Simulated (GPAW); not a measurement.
**A GW run on Cu3N (Pm-3m) in GPAW, with inputs changed**

Aim: change inputs of a GW run on Cu3N (Pm-3m) and see what moves.

Method: PBE and many-body steps on it, plane waves, in GPAW 26.7.0.

Most raw output is cut from this account.

The database entry behind the starting cell differs from later determinations by our own check (0.1 to 0.3 % short, probably kX units), so it need not match the best structure at ambient conditions.

### 1. Set-up

Symmetry: Pm-3m, No. 221, cubic system. Conventional cell: a = 3.807 Å, b = 3.807 Å, c = 3.807 Å, α = 90.00°, β = 90.00°, γ = 90.00°. Cu has 2 N at 1.90 Å nearest. Nearest to N lie 6 Cu at 1.90 Å. Farther neighbours and most contacts between anions are not listed.

Structure file:

```cif
data_structure
_symmetry_space_group_name_H-M 'Pm-3m'
_symmetry_Int_Tables_number 221
_cell_length_a 3.8070
_cell_length_b 3.8070
_cell_length_c 3.8070
_cell_angle_alpha 90.000
_cell_angle_beta 90.000
_cell_angle_gamma 90.000
_cell_volume 55.18
loop_
_atom_site_label
_atom_site_type_symbol
_atom_site_symmetry_multiplicity
_atom_site_Wyckoff_symbol
_atom_site_fract_x
_atom_site_fract_y
_atom_site_fract_z
_atom_site_occupancy
Cu1 Cu 3 d 0.50000 0.00000 0.00000 1
N1 N 1 a 0.00000 0.00000 0.00000 1
```

The cell and positions come from the Crystallography Open Database and are kept as given unless a step says otherwise.

### 2. Base

This step: GPAW 26.7.0; G0W0 on PBE, plane waves, PAW.

G0W0 replaces the xc potential by the self-energy, built once from these orbitals. Only a window of levels is corrected, while the sums run over the empty bands that the input names.

Input file run.py:

```python
import json
import numpy as np
from gpaw.mpi import world
from gpaw.response.g0w0 import G0W0

gw = G0W0('full.gpw',
    filename='gw',
    kpts=[0, 7, 8, 9],
    bands=(17, 21),
    ecut=105,
    nbands=134,
    integrate_gamma='WS',
    ppa=True)
gw.calculate()
res = {mode: {k: v for k, v in r.items() if k != 'sigma_eskwn'}
       for mode, r in gw.all_results.items()}

if world.rank == 0:
    with open('result.json', 'w') as f:
        json.dump(res, f, default=lambda x: x.tolist())
```

Launch:

```sh
mpirun -n 4 gpaw python run.py
```

It took 54 s on 4 MPI ranks of Intel Xeon Platinum 8559C (Emerald Rapids), shared host; peak memory 1.6 GiB.

Numbers from this step:

| Quantity | Value |
| --- | --- |
| G0W0 gap on the mesh | 0.1313 eV |
| least direct G0W0 gap on the computed points | 0.6863 eV |
| Z at the valence top | 0.7267 |
| Z at the conduction bottom | 0.7832 |
| starting gap on the mesh | 0.1697 eV |
| k of the valence top | 0.5, 0.5, 0.5 |
| k of the conduction bottom | 0.5, 0.5, 0 |

The gap on the mesh goes from 0.17 eV to 0.13 eV, a correction of −0.04 eV.

### 3. Fit frequency of the plasmon pole

run.py: that of step 2 with these lines changed.

```diff
@@ -9,6 +9,7 @@
     bands=(17, 21),
-    ecut=105,
-    nbands=134,
+    ecut=140,
+    nbands=207,
     integrate_gamma='WS',
-    ppa=True)
+    ppa=True,
+    E0=10.0)
 gw.calculate()
```

Launch:

```sh
mpirun -n 4 gpaw python run.py
```

Run time: 2 min. Hardware: 4 MPI ranks; peak memory 1.6 GiB; 7.8 min of CPU time.

This step gave:

| Item | Value |
| --- | --- |
| G0W0 gap on the mesh | 0.2090 eV |
| least direct G0W0 gap on the computed points | 0.7602 eV |
| Z at the valence top | 0.6763 |
| Z at the conduction bottom | 0.7463 |
| starting gap on the mesh | 0.1697 eV |
| k of the valence top | 0.5, 0.5, 0.5 |
| k of the conduction bottom | 0.5, 0.5, 0 |

Against G0W0 in GPAW (4×4×4 mesh, 134 bands, screening to 105 eV, Godby-Needs plasmon pole), the gap moves by +0.078 eV.

### 4. No empty band in the sums

run.py: that of step 3 with these lines changed.

```diff
@@ -10,6 +10,5 @@
     ecut=140,
-    nbands=207,
+    nbands=19,
     integrate_gamma='WS',
-    ppa=True,
-    E0=10.0)
+    ppa=True)
 gw.calculate()
```

Launch:

```sh
mpirun -n 4 gpaw python run.py
```

Run time: 18 s. Hardware: 4 MPI ranks; peak memory 1.6 GiB.

The run ended normally, though the input holds a fault or crude settings.

The fault put into this input: no empty band in the sums.

### 5. The runs together

Times are wall times on 4 MPI ranks of Intel Xeon Platinum 8559C (Emerald Rapids), shared host, good to a factor of about two.

| run | mesh | bands | screening cutoff (eV) | DFT gap (eV) | gap on the mesh (eV) | direct (eV) | time |
| --- | --- | --- | --- | --- | --- | --- | --- |
| base | 4×4×4 | 134 | 105 | 0.170 | 0.131 | 0.686 | 54 s |
| fit frequency of the plasmon pole | 4×4×4 | 207 | 140 | 0.170 | 0.209 | 0.760 | 2 min |

### 6. Outcome

```json
{
  "base": "0.131 eV",
  "fit frequency of the plasmon pole": "0.209 eV",
  "known limits": "not at the basis limit; d shell near the gap, gap tends to lie low; coarse k mesh"
}
```

**Reading.** Fit frequency of the plasmon pole: +0.078 eV against base (keys changed: ecut_chi, nbands and E0; the shift is their joint effect). Bands and cutoff are finite, so the gap is not at the basis limit. The miss can reach some tenths of an eV and take either sign; the mesh is an error of its own. These stock PAW sets were not made for GW. The 4×4×4 mesh is coarse for this cell, which bears on the long-range parts of exchange and screening. A d shell, filled or nearly so, lies near the gap. One-shot GW converges very slowly in bands there, not always from below, and on a semilocal start the gap tends to come out low; starts rich in exact exchange can overshoot instead.

[Paths, hosts, dates, memory and timing lines, banners, echoed tables and standing remarks are left out of the program output.]

[Logs are printed without paths, hosts, clocks, repeated set-up lines and the standing remarks that a program may print on its own settings, such as how far it seeks lower states.]

[Runs of the session that timed out or met a known fault of the program may be left out.]

[Hosts, paths, dates, database ids (printed as entryN), source tags and the programs' standing remarks are cut or masked in the printed files.]
